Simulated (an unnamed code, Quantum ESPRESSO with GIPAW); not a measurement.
## 19F and 13C NMR of CBrF3, calculated

The task is to compute the NMR parameters of CBrF3 site by site.

Calculated with Quantum ESPRESSO with GIPAW 8.0dev (patched build); DFT, PBEsol, plane-wave PAW (pslibrary 1.0.0 recipes), scalar-relativistic, GIPAW; a patched development version of the program.

**1. Set-up**

It takes space group P2_1/c (No. 14, monoclinic). The conventional cell has a = 7.962 Å, b = 5.853 Å, c = 8.146 Å, α = 90.00°, β = 111.72°, γ = 90.00°. Br has 1 C at 1.93 Å nearest. Nearest to F lie 1 C at 1.34 Å. C has 3 F at 1.34 Å and 1 Br at 1.93 Å nearest. Farther neighbours and most contacts between anions are not listed.

The cell is an entry of the Crystallography Open Database; it need not be the form that is stable at ambient conditions.

This structure had its atoms relaxed beforehand (DFT, PBEsol, plane-wave PAW (pslibrary 1.0.0 recipes), Quantum ESPRESSO with GIPAW), starting from the database entry, since shieldings follow bond lengths closely.

**2. Self-consistent run**

GIPAW is a response on top of the ground state, so the wavefunctions come first. Their errors pass straight into the induced current, hence the tight threshold. A few empty states are carried so that the solver misses no level; the response is solved without them. The mesh has a spacing of 0.43 Å⁻¹ at most. The PAW files were made with ld1.x from the pslibrary 1.0.0 recipes, with GIPAW reconstruction switched on (the recipe of F slightly mended, as the packaged one fails to give a sound file).

Contents of scf.in:

```
&control
  calculation = 'scf'
  prefix = 'x'
  outdir = './tmp/'
  pseudo_dir = './'
/
&system
  ibrav = 0
  nat = 20
  ntyp = 3
  ecutwfc = 65
  ecutrho = 390
  nbnd = 88
/
&electrons
  conv_thr = 1.0d-10
  mixing_beta = 0.7
  electron_maxstep = 100
/
ATOMIC_SPECIES
  Br 79.904 Br.pbesol-dn-kjpaw_psl.1.0.0-gipaw.UPF
  F 18.998 F.pbesol-n-kjpaw_psl.1.0.0-gipaw.UPF
  C 12.011 C.pbesol-n-kjpaw_psl.1.0.0-gipaw.UPF
CELL_PARAMETERS angstrom
  7.96160000 0.00000000 0.00000000
  0.00000000 5.85330000 0.00000000
  -3.01486304 0.00000000 7.56755686
ATOMIC_POSITIONS crystal
  Br 0.64115013 0.60831462 0.23826588
  Br 0.35884987 0.10831462 0.26173412
  Br 0.35884987 0.39168538 0.76173412
  Br 0.64115013 0.89168538 0.73826588
  F 0.82420147 0.45034026 0.03979042
  F 0.17579853 0.95034026 0.46020958
  F 0.17579853 0.54965974 0.96020958
  F 0.82420147 0.04965974 0.53979042
  F 0.72214330 0.18203488 0.16187246
  F 0.27785670 0.68203488 0.33812754
  F 0.27785670 0.81796512 0.83812754
  F 0.72214330 0.31796512 0.66187246
  F 0.95718601 0.38058525 0.32021980
  F 0.04281399 0.88058525 0.17978020
  F 0.04281399 0.61941475 0.67978020
  F 0.95718601 0.11941475 0.82021980
  C 0.79714947 0.39008632 0.18627461
  C 0.20285053 0.89008632 0.31372539
  C 0.20285053 0.60991368 0.81372539
  C 0.79714947 0.10991368 0.68627461
K_POINTS automatic
  2 3 2 1 1 1
```

On the command line:

```bash
> mpirun -np 8 pw.x -nk 4 -in scf.in > scf.out
```

The program printed:

```text
[...]
as large as its charge; the limit is 4.5
     Functions over the limit replaced by smooth ones with the moment of the charge, as mend_augmentation asks: 1
     This moves results (see INPUT_PW). Waves and levels in the save fit builds from 8.0dev_s219 on
     using ibrav=0 with symmetry is DISCOURAGED, use correct ibrav instead

     bravais-lattice index     =            0
     lattice parameter (alat)  =      15.0452  a.u.
     unit-cell volume          =    2379.8711 (a.u.)^3
     number of atoms/cell      =           20
     number of atomic types    =            3
     number of electrons       =       168.00
     number of Kohn-Sham states=           88
     kinetic-energy cutoff     =      65.0000  Ry
     charge density cutoff     =     390.0000  Ry
     scf convergence threshold =      1.0E-10
     mixing beta               =       0.7000
     number of iterations used =            8  plain     mixing
     Exchange-correlation= SLA-PW-PSX-PSC
                           (   1   4  10   8   0   0   0)
[...]
Br               17.00    79.90400     Br( 1.00)
     F                 7.00    18.99800     F ( 1.00)
     C                 4.00    12.01100     C ( 1.00)

      4 Sym. Ops., with inversion, found ( 2 have fractional translation)
[...]
number of k points=     4
[...]
Dense  grid:   309445 G-vectors     FFT dimensions: (  96,  72, 100)

     Smooth grid:   168489 G-vectors     FFT dimensions: (  80,  60,  80)

     Check: negative core charge=   -0.000003

     Initial potential from superposition of free atoms

     starting charge     167.9997, renormalised to     168.0000
     Starting wfcs are  100 randomized atomic wfcs

     Self-consistent Calculation

     iteration #  1     ecut=    65.00 Ry     beta= 0.70
     Davidson diagonalization with overlap
     ethr =  1.00E-02,  avg # of iterations =  4.0

     Threshold (ethr) on eigenvalues was too large:
     Diagonalizing with lowered threshold

     Davidson diagonalization with overlap
     ethr =  7.97E-04,  avg # of iterations =  1.0

     total energy              =   -2567.20220349 Ry
     estimated scf accuracy    <       1.19099290 Ry

     iteration #  2     ecut=    65.00 Ry     beta= 0.70
     Davidson diagonalization with overlap
     ethr =  7.09E-04,  avg # of iterations =  4.0

     total energy              =   -2567.48667130 Ry
     estimated scf accuracy    <       1.20117325 Ry

     iteration #  3     ecut=    65.00 Ry     beta= 0.70
[...]
total energy              =   -2567.70928483 Ry
     estimated scf accuracy    <       0.01157765 Ry

[...]
total energy              =   -2567.71936031 Ry
[...]
iteration # 11     ecut=    65.00 Ry     beta= 0.70
     Davidson diagonalization with overlap
     ethr =  5.09E-12,  avg # of iterations =  3.0

     total energy              =   -2567.71936031 Ry
     estimated scf accuracy    <          5.0E-10 Ry

     iteration # 12     ecut=    65.00 Ry     beta= 0.70
     Davidson diagonalization with overlap
     ethr =  2.96E-13,  avg # of iterations =  4.0

     The highest empty levels of an scf can be off by 1 eV or more

     End of self-consistent calculation
     [one-electron energies left out]

     highest occupied, lowest unoccupied level (ev):     0.4147    5.4797

!    total energy              =   -2567.71936031 Ry
     total all-electron energy =    -23532.042120 Ry
     estimated scf accuracy    <          9.4E-12 Ry

     The total energy is the sum of the following terms:
     one-electron contribution =   -1601.43675313 Ry
     hartree contribution      =     820.96133283 Ry
     xc contribution           =    -251.26517882 Ry
     ewald contribution        =    -821.35364305 Ry
     one-center paw contrib.   =    -714.62511814 Ry

     convergence has been achieved in  12 iterations
[...]
JOB DONE.
```

The job ended after 3 min (8 MPI ranks of Arm Neoverse N1, shared host; peak memory 2.5 GiB).

It converged in 12 cycles to an estimated accuracy of 9e-12 Ry, on 4 irreducible k-points.

**3. Magnetic response**

The job finds the current that a weak uniform field induces (applied as a long wave, q_gipaw) and the field that this current makes at each nucleus. On atoms with p or d valence electrons much of the paramagnetic part arises close to the nucleus, where the PAW partial waves rebuild the true states. pawproj makes the reconstruction use the PAW data sets' own projectors.

Contents of nmr.in:

```
&inputgipaw
  job = 'nmr'
  prefix = 'x'
  tmp_dir = './tmp/'
  restart_mode = 'from_scratch'
  verbosity = 'low'
  q_gipaw = 0.01
  spline_ps = .true.
  conv_threshold = 1.0d-11
  use_nmr_macroscopic_shape = .false.
  pawproj(1) = .true.
  pawproj(2) = .true.
  pawproj(3) = .true.
/
```

On the command line:

```bash
> mpirun -np 8 gipaw.x -in nmr.in > nmr.out
```

The program printed:

```text
[banner, memory and clock lines left out]
[a note of our patched build left out]

     Parallelizing q-star over 1 images

     IMPORTANT: XC functional enforced from input :
     Exchange-correlation= PBESOL
                           (   1   4  10   8   0   0   0)
     Any further DFT definition will be discarded
     Please, verify this is what you really want

     In Br.pbesol-dn-kjpaw_psl.1.0.0-gipaw.UPF the largest augmentation function (projectors 1 and 2, L = 0) is 11.3 times
     as large as its charge; the limit is 4.5
     Functions over the limit replaced by smooth ones with the moment of the charge, as in the saved run: 1

     Check: negative core charge=   -0.000003
[...]
alpha_pv=    118.6676 eV

     spline_ps is .false., expect some extrapolation errors

     q-space interpolation up to    78.00 Rydberg

     GIPAW job: nmr
     NMR macroscopic correction: no
[...]
Computing the magnetic susceptibility     isolve=0    ethr=  0.1000E-10
     Starting from scratch
     k-point #    1 of     4      pool #  1    cpu time:       9.0
[...]
End of magnetic susceptibility calculation

     f-sum rule (1st term):
          -121.4387          0.0000         -0.0147
             0.0000       -121.4387          0.0000
            -0.0148          0.0000       -121.4809

     f-sum rule (2nd term):
            -4.7154          0.0000          0.0133
             0.0000         -4.7110          0.0000
             0.0133          0.0000         -4.6737

     f-sum rule (should be  -126.1414):
          -126.1541          0.0000         -0.0014
             0.0000       -126.1497          0.0000
            -0.0014          0.0000       -126.1546

[... susceptibilities left out ...]
     Contributions to the NMR chemical shifts: -------------------------------

     Macroscopic shape contribution in ppm:                    0.00
             0.0000          0.0000          0.0000
             0.0000          0.0000          0.0000
             0.0000          0.0000          0.0000

     Core contribution in ppm:

     Atom  1  Br  pos: (  0.550925  0.447228  0.226473)  core sigma:        2720.15
     Atom  2  Br  pos: (  0.259738  0.079632  0.248780)  core sigma:        2720.15
     Atom  3  Br  pos: (  0.070400  0.287964  0.724034)  core sigma:        2720.15
     Atom  4  Br  pos: (  0.361587  0.655559  0.701727)  core sigma:        2720.15
     Atom  5  F   pos: (  0.809134  0.331086  0.037821)  core sigma:         305.83
     Atom  6  F   pos: (  0.001528  0.698682  0.437432)  core sigma:         305.83
     Atom  7  F   pos: ( -0.187809  0.404105  0.912686)  core sigma:         305.83
     Atom  8  F   pos: (  0.619796  0.036509  0.513075)  core sigma:         305.83
     Atom  9  F   pos: (  0.660846  0.133830  0.153861)  core sigma:         305.83
     Atom 10  F   pos: (  0.149816  0.501426  0.321393)  core sigma:         305.83
     Atom 11  F   pos: ( -0.039522  0.601361  0.796646)  core sigma:         305.83
     Atom 12  F   pos: (  0.471508  0.233765  0.629114)  core sigma:         305.83
     Atom 13  F   pos: (  0.835927  0.279803  0.304371)  core sigma:         305.83
     Atom 14  F   pos: ( -0.025264  0.647399  0.170882)  core sigma:         305.83
     Atom 15  F   pos: ( -0.214602  0.455388  0.646136)  core sigma:         305.83
     Atom 16  F   pos: (  0.646589  0.087793  0.779625)  core sigma:         305.83
     Atom 17  C   pos: (  0.726612  0.286788  0.177055)  core sigma:         199.99
     Atom 18  C   pos: (  0.084050  0.654384  0.298198)  core sigma:         199.99
     Atom 19  C   pos: ( -0.105287  0.448403  0.773452)  core sigma:         199.99
     Atom 20  C   pos: (  0.537274  0.080808  0.652309)  core sigma:         199.99

     Bare contribution in ppm:

     Atom  1  Br  pos: (  0.550925  0.447228  0.226473)  bare sigma:          66.97
[...]
Atom  2  Br  pos: (  0.259738  0.079632  0.248780)  bare sigma:          66.97
[...]
Atom  3  Br  pos: (  0.070400  0.287964  0.724034)  bare sigma:          66.97
[...]
Atom  4  Br  pos: (  0.361587  0.655559  0.701727)  bare sigma:          66.97
[...]
Atom  5  F   pos: (  0.809134  0.331086  0.037821)  bare sigma:          63.99
[...]
Atom  6  F   pos: (  0.001528  0.698682  0.437432)  bare sigma:          63.99
[...]
Atom  7  F   pos: ( -0.187809  0.404105  0.912686)  bare sigma:          63.99
[...]
Atom  8  F   pos: (  0.619796  0.036509  0.513075)  bare sigma:          63.99
[...]
Atom  9  F   pos: (  0.660846  0.133830  0.153861)  bare sigma:          63.32
[...]
Atom 10  F   pos: (  0.149816  0.501426  0.321393)  bare sigma:          63.32
[...]
Atom 11  F   pos: ( -0.039522  0.601361  0.796646)  bare sigma:          63.32
[...]
Atom 12  F   pos: (  0.471508  0.233765  0.629114)  bare sigma:          63.32
[...]
Atom 13  F   pos: (  0.835927  0.279803  0.304371)  bare sigma:          64.15
[...]
Atom 14  F   pos: ( -0.025264  0.647399  0.170882)  bare sigma:          64.15
[...]
Atom 15  F   pos: ( -0.214602  0.455388  0.646136)  para_oo sigma:          -1.72
[...]
Atom 16  F   pos: (  0.646589  0.087793  0.779625)  para_oo sigma:          -1.72
[...]
Atom 17  C   pos: (  0.726612  0.286788  0.177055)  para_oo sigma:          -0.37
[...]
Atom 18  C   pos: (  0.084050  0.654384  0.298198)  para_oo sigma:          -0.37
[...]
Atom 19  C   pos: ( -0.105287  0.448403  0.773452)  para_oo sigma:          -0.37
[...]
Atom 20  C   pos: (  0.537274  0.080808  0.652309)  para_oo sigma:          -0.37
[...]
Paramagnetic US L_R Q_R contribution in ppm:

     Atom  1  Br  pos: (  0.550925  0.447228  0.226473)  para_lq sigma:        -530.35
[...]
Atom  2  Br  pos: (  0.259738  0.079632  0.248780)  para_lq sigma:        -530.35
[...]
Atom  3  Br  pos: (  0.070400  0.287964  0.724034)  para_lq sigma:        -530.35
[...]
Atom  4  Br  pos: (  0.361587  0.655559  0.701727)  para_lq sigma:        -530.35
[...]
Atom  5  F   pos: (  0.809134  0.331086  0.037821)  para_lq sigma:        -317.86
[...]
Atom  6  F   pos: (  0.001528  0.698682  0.437432)  para_lq sigma:        -317.86
[...]
Atom  7  F   pos: ( -0.187809  0.404105  0.912686)  para_lq sigma:        -317.86
[...]
Atom  8  F   pos: (  0.619796  0.036509  0.513075)  para_lq sigma:        -317.86
[...]
Atom  9  F   pos: (  0.660846  0.133830  0.153861)  para_lq sigma:        -318.08
[...]
Atom 10  F   pos: (  0.149816  0.501426  0.321393)  para_lq sigma:        -318.08
[...]
Atom 11  F   pos: ( -0.039522  0.601361  0.796646)  para_lq sigma:        -318.08
[...]
Atom 12  F   pos: (  0.471508  0.233765  0.629114)  para_lq sigma:        -318.08
[...]
Atom 13  F   pos: (  0.835927  0.279803  0.304371)  para_lq sigma:        -317.74
[...]
Atom 14  F   pos: ( -0.025264  0.647399  0.170882)  para_lq sigma:        -317.74
[...]
Atom 15  F   pos: ( -0.214602  0.455388  0.646136)  para_lq sigma:        -317.74
[...]
Atom 16  F   pos: (  0.646589  0.087793  0.779625)  para_lq sigma:        -317.74
[...]
Atom 17  C   pos: (  0.726612  0.286788  0.177055)  para_lq sigma:         -28.71
[...]
Atom 18  C   pos: (  0.084050  0.654384  0.298198)  para_lq sigma:         -28.71
[...]
Atom 19  C   pos: ( -0.105287  0.448403  0.773452)  para_lq sigma:         -28.71
[...]
Atom 20  C   pos: (  0.537274  0.080808  0.652309)  para_lq sigma:         -28.71
[...]
Total NMR chemical shifts in ppm: ---------------------------------------
     (adopting the Simpson convention for anisotropy and asymmetry)-----------

     Atom  1  Br  pos: (  0.550925  0.447228  0.226473)  Total sigma:        1455.54
          1851.2649       -965.3456       -291.1119
          -971.7895       1652.5931        274.0638
          -301.1865        281.4346        862.7734

     Br      1    anisotropy:   2031.98    eta:    0.0112
[...]
Atom  2  Br  pos: (  0.259738  0.079632  0.248780)  Total sigma:        1455.54
[... its tensor is left out ...]
     Atom  3  Br  pos: (  0.070400  0.287964  0.724034)  Total sigma:        1455.54
[... its tensor is left out ...]
     Atom  4  Br  pos: (  0.361587  0.655559  0.701727)  Total sigma:        1455.54
[... its tensor is left out ...]
     Atom  5  F   pos: (  0.809134  0.331086  0.037821)  Total sigma:         144.51
           162.6426          0.5471        -84.3788
            -4.7855         89.6118          7.8236
           -77.8739          3.0955        181.2613

     F       5    anisotropy:    163.93    eta:    0.0384
[...]
Atom  6  F   pos: (  0.001528  0.698682  0.437432)  Total sigma:         144.51
[... its tensor is left out ...]
     Atom  7  F   pos: ( -0.187809  0.404105  0.912686)  Total sigma:         144.51
[... its tensor is left out ...]
     Atom  8  F   pos: (  0.619796  0.036509  0.513075)  Total sigma:         144.51
[... its tensor is left out ...]
     Atom  9  F   pos: (  0.660846  0.133830  0.153861)  Total sigma:         140.68
            84.8512          1.6921         -2.0366
            11.6290        248.5789         30.4133
            -0.7917         29.5517         88.5963

     F       9    anisotropy:    170.36    eta:    0.0472
[...]
Atom 10  F   pos: (  0.149816  0.501426  0.321393)  Total sigma:         140.68
[... its tensor is left out ...]
     Atom 11  F   pos: ( -0.039522  0.601361  0.796646)  Total sigma:         140.68
[... its tensor is left out ...]
     Atom 12  F   pos: (  0.471508  0.233765  0.629114)  Total sigma:         140.68
[... its tensor is left out ...]
     Atom 13  F   pos: (  0.835927  0.279803  0.304371)  Total sigma:         144.91
           198.3459        -37.1278         75.9308
           -40.3567        102.0228        -30.6986
            68.4295        -25.6589        134.3596

     F      13    anisotropy:    172.36    eta:    0.0415
[...]
Atom 14  F   pos: ( -0.025264  0.647399  0.170882)  Total sigma:         144.91
[... its tensor is left out ...]
     Atom 15  F   pos: ( -0.214602  0.455388  0.646136)  Total sigma:         144.91
[... its tensor is left out ...]
     Atom 16  F   pos: (  0.646589  0.087793  0.779625)  Total sigma:         144.91
[... its tensor is left out ...]
     Atom 17  C   pos: (  0.726612  0.286788  0.177055)  Total sigma:          15.08
            18.6625         -9.1618         -2.2673
            -9.1886         16.3470          2.2877
            -2.5425          2.0216         10.2244

     C      17    anisotropy:     18.42    eta:    0.1107
[...]
Atom 18  C   pos: (  0.084050  0.654384  0.298198)  Total sigma:          15.08
[... its tensor is left out ...]
     Atom 19  C   pos: ( -0.105287  0.448403  0.773452)  Total sigma:          15.08
[... its tensor is left out ...]
     Atom 20  C   pos: (  0.537274  0.080808  0.652309)  Total sigma:          15.08
[... its tensor is left out ...]
```

Wall time 33 min (8 MPI ranks); peak memory 1.9 GiB; 3.8 h of CPU time.

The f-sum rule is met to 0.013 of 126.1 (0.01 %). Converged shieldings require that this miss be small, but a small miss does not prove them. This build smooths some augmentation functions of the files as it reads them, which, it says, moves results; by how much was not measured here.

From the symmetric part of each tensor, with principal values σ11 ≤ σ22 ≤ σ33: σ_iso is their mean, the span is σ33 − σ11 and the skew 3(σ_iso − σ22)/span. (gipaw.x prints an anisotropy in another convention.)

| site | atom no. | atoms in cell | σ_iso (ppm) | span (ppm) | skew |
| --- | --- | --- | --- | --- | --- |
| Br | 1 | 4 | 1456 | 2040 | 0.99 |
| F(1) | 5 | 4 | 144.5 | 166.0 | 0.95 |
| F(2) | 9 | 4 | 140.7 | 173.0 | 0.94 |
| F(3) | 13 | 4 | 144.9 | 174.7 | 0.95 |
| C | 17 | 4 | 15.1 | 19.1 | 0.86 |

The macroscopic shape term is switched off. For a spherical sample the valence susceptibility of this run would add about 7 ppm to every site, a rough estimate, since the susceptibility converges slowly and lacks part of the PAW terms. Differences within the crystal don't depend on it, but shieldings of different compounds can't be compared to better than a few ppm without it.

In this run the largest span among the lighter atoms is that of F(3) (site symmetry 1), with principal values 85.1, 89.8 and 259.8 ppm. On Br the most shielded direction lies along its short bond to C: a field along the bond can't mix the bonding orbital with those across it, so the paramagnetic term is smallest there.

How the isotropic values are made up (ppm). The core part is that of the free atom's core; bare is the current of the smooth valence states; the last two are what the PAW spheres add to the diamagnetic and the paramagnetic current:

| site | core | bare | reconstruction, dia | reconstruction, para |
| --- | --- | --- | --- | --- |
| Br | 2720.2 | 67.0 | 340.6 | -1672.2 |
| F(1) | 305.8 | 64.0 | 42.7 | -268.0 |
| F(2) | 305.8 | 63.3 | 42.7 | -271.2 |
| F(3) | 305.8 | 64.1 | 42.7 | -267.8 |
| C | 200.0 | -72.6 | 4.0 | -116.3 |

[end of part 1 of 2]

[Banner, clock, file and message-heading lines were taken out of the pw.x and gipaw.x logs.]

[Logs are printed without paths, hosts, clocks, repeated set-up lines and the standing remarks that a program may print on its own settings, such as how far it seeks lower states.]

[Hosts, paths, dates, database ids (printed as entryN), source tags and the programs' standing remarks are cut or masked in the printed files.]

[Where no reference line passes its bar on scatter, no shift is given, so a measured shift of this compound may stand uncompared.]
